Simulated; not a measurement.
# Predicting a coupling of CaMn2Ge2 from a short series in isotropic strain

One exchange coupling of CaMn2Ge2 was computed for several values of isotropic strain. Fit a simple law to all rows but one, and predict the row left out.

Program: an electronic-structure code. Level of theory: PBEsol; plane-wave spin-polarised DFT, collinear, PAW, exchange couplings from one run's states; PAW set soft_1. Results are calculated unless marked as measured.

In doubt: couplings from runs with rigid moments are approximate, which bears on exchange couplings and what follows from them.

## 1. Set-up

Symmetry: I4/mmm, No. 139, tetragonal system. The conventional cell has a = 4.170 Å, b = 4.170 Å, c = 10.880 Å, α = 90.00°, β = 90.00°, γ = 90.00°. Ca has 8 Ge at 3.22 Å and 8 Mn at 3.43 Å nearest. Nearest to Mn lie 4 Ge at 2.53 Å and 4 Mn at 2.95 Å and 4 Ca at 3.43 Å. Ge has 4 Mn at 2.53 Å and 1 Ge at 2.59 Å and 4 Ca at 3.22 Å nearest. Farther neighbours are not listed.

## 2. The reference run

input.yaml reads:

```yaml
crystal:
  lattice:
    - [-2.085, 2.085, 5.44]
    - [2.085, -2.085, 5.44]
    - [2.085, 2.085, -5.44]
  atoms:
    - { symbol: Ca, position: [0.0, 0.0, 0.0] }
    - { symbol: Mn, position: [0.75, 0.25, 0.5], spin: 3.1 }
    - { symbol: Mn, position: [0.25, 0.75, 0.5], spin: -3.1 }
    - { symbol: Ge, position: [0.381, 0.381, 0.0] }
    - { symbol: Ge, position: [0.619, 0.619, 0.0] }
magnetization:
  spin_polarized: true
kpoints:
  mp_grid: { grid: [14, 14, 14] }
  band_path:
    path:
      - [0.0, 0.0, 0.0]
      - [0.0, 0.0, 0.5]
      - [0.25, 0.25, 0.25]
      - [0.0, 0.5, 0.0]
      - [0.0, 0.0, 0.0]
      - [0.5, 0.5, -0.5]
      - [0.2867243678, 0.7132756322, -0.2867243678]
    npoints: 11
hamiltonian:
  xc: pbesol
  pseudopotentials: { kind: paw, paw: { folder: soft_1 }, xc_functional: pbe }
scf:
  occupations: { method: fermi_dirac, width: 0.1 }
  lower_state_search: "off"
output:
  write_bands: true
  eigenstates:
    nscf_kmesh: { grid: [14, 14, 14] }
    top_band: c68
    exchange_couplings: { magnetic: [{ species: Mn }] }
checkpoint:
  read: ground.run
```

Run with:

```sh
> dft run input.yaml --threads 4 --pin off --max-ram 8192MiB --backend cpu --events-out ev --progress --plain --runs-dir out
```

Numbers of over 12 decimals in the logs are rounded to 6 here.

The log of the run:

```text
[...]
k-point 0 ↑: bands = [... 30 lower, 9.8727, 9.8727, 11.0023, 11.0023, 11.3419, 11.5902, 11.9829, 12.1486, ... 7 higher]
  k-point 1 ↑: bands = [... 30 lower, 9.6949, 9.8516, 10.7230, 10.7993, 11.4627, 11.6190, 11.9697, 12.2173, ... 7 higher]
  k-point 2 ↑: bands = [... 30 lower, 9.3731, 9.7811, 10.2711, 10.4403, 11.5563, 11.6043, 11.9258, 12.3269, ... 7 higher]
  k-point 243 ↓: bands = [... 30 lower, 9.4090, 10.3043, 10.6594, 11.2326, 11.2326, 11.5157, 12.1613, 12.7670, ... 7 higher]
[key lines of the parts left out:]
SCF converged after 3 iterations
Magnetization: 0.0000 μB (34.0000 up, 34.0000 down)
Free energy (F): -18039.801780 eV
Fermi energy:    10.931203 eV
```

Run time: 6.5 min. Hardware: 4 threads of Arm Neoverse V2, shared host; peak memory 2.7 GiB.

No rotation is typed; constrained moments failed or did not fit here, and the run fell back to rigid ones.

The state is antiferromagnetic, the couplings are taken by the formula for rigid moments, and E = −Σ J_ij e_i·e_j over ordered pairs of unit vectors. The series follows the Mn–Mn pairs at 4.17 Å that are the strongest in this run. The other runs scale the cell and the atoms with it by 1 + ε, without relaxing, and converge the same order anew.

## 3. The series

| strain ε (%) | J (meV) | mean-field temperature (K) | largest moment (μB) | cheapest rotation on the mesh | gap |
| --- | --- | --- | --- | --- | --- |
| -4 | 12.93 | 975 | 2.58 | negative | none |
| -2 | 10.87 | 845 | 2.84 | negative | none |
| -1 | 9.71 | 775 | 2.96 | negative | none |
| 0 | 8.709 | 716 | 3.07 | negative | none |
| +2 | ? | ? | ? | ? | ? |
| +4 | 5.986 | 651 | 3.46 | not negative | none |

The cheapest rotation is the lowest energy of a small turn of the moments; a negative one marks a state that is not the lowest by its couplings. Wanted: J at strain ε = +2 %.

## 4. The fit

J is a net of several terms, and no law is assured; as a first guess try a power of the distance, |J| ∝ d^(−n), a straight line of ln|J| against ln(1 + ε): ln|J| = a + b ln(1 + ε), with n = −b.

| x = ln(1 + ε) | y = ln\|J\| | x − x̄ | y − ȳ | fit |
| --- | --- | --- | --- | --- |
| -0.04082 | 2.560 | -0.0345 | 0.325 | 2.570 |
| -0.02020 | 2.386 | -0.0138 | 0.152 | 2.369 |
| -0.01005 | 2.273 | -0.00368 | 0.0387 | 2.270 |
| 0 | 2.164 | 0.00637 | -0.0701 | 2.172 |
| 0.03922 | 1.789 | 0.0456 | -0.445 | 1.791 |

With x̄ = -0.006371 and ȳ = 2.234, least squares gives b = Σ(x − x̄)(y − ȳ)/Σ(x − x̄)² = -9.734 and a = ȳ − b x̄ = 2.172. At x = 0.01980 the line gives y = 1.980, so J = 7.24 meV.

## 5. Summary of results

```
J predicted by the fit                     : 7.24 meV
J of the withheld run                      : 7.06 meV
mean-field temperature of the withheld run : 628 K
largest moment of the withheld run         : 3.28 μB
its cheapest rotation and gap              : not negative, none
```

In words: The fit predicts 7.24 meV, and the withheld run gave 7.06 meV: a miss of 2.5 %. The line holds the rows used within 2 % of J. The mean exponent is n = 9.7; between neighbouring rows it runs from 8.4 to 11. In 5 of the 6 runs the program gave no Tyablikov temperature (state not lowest and mean unsettled). At +4 another pair is stronger than the one followed. Where the cheapest rotation is negative the state is not the lowest by its own couplings, or nearly so, and the mean-field temperature can be that of another order; the fit is made on J alone.

**Limits.** Computed site moments are counted inside spheres whose size follows the cell. Couplings at rigid moments can miss size and sign. Atoms were strained with the cell and not relaxed. Temperatures are mean-field values for classical spins, which lie above the model's own transition. Against total energies, these couplings put the other orders at 67 meV («antiferro q=(1/2,1/2,1/2) +−−+», self-consistent 58), 108 meV («antiferro q=(0,1/2,0) +−+−», self-consistent 102), -6.5 meV («ferro ++», self-consistent 123) and 89 meV («antiferro q=(0,0,1/2) +−−+», self-consistent 176) a magnetic atom above «antiferro +−» (free energies at a smearing of 0.1 eV; pairs out to 11.8 Å, the last 1 Å of which moves the sums by up to 5.3 meV; q in fractions of the reciprocal vectors of the smallest cell). The cell is a database entry; whether it is the phase that this substance takes at low temperature was not checked, so the results belong to this structure alone. The program's own search for lower states was off in the run that this rests on.

[Logs and program files are shortened in this print: banners, set-up blocks, solver, clock and traceback lines can be left out without a mark of their own.]

[Logs are printed without paths, hosts, clocks, repeated set-up lines and the standing remarks that a program may print on its own settings, such as how far it seeks lower states.]

[Hosts, paths, dates, database ids (printed as entryN), source tags and the programs' standing remarks are cut or masked in the printed files.]

[Where a cell is said to come from a database of computed structures, the database is the Materials Project.]
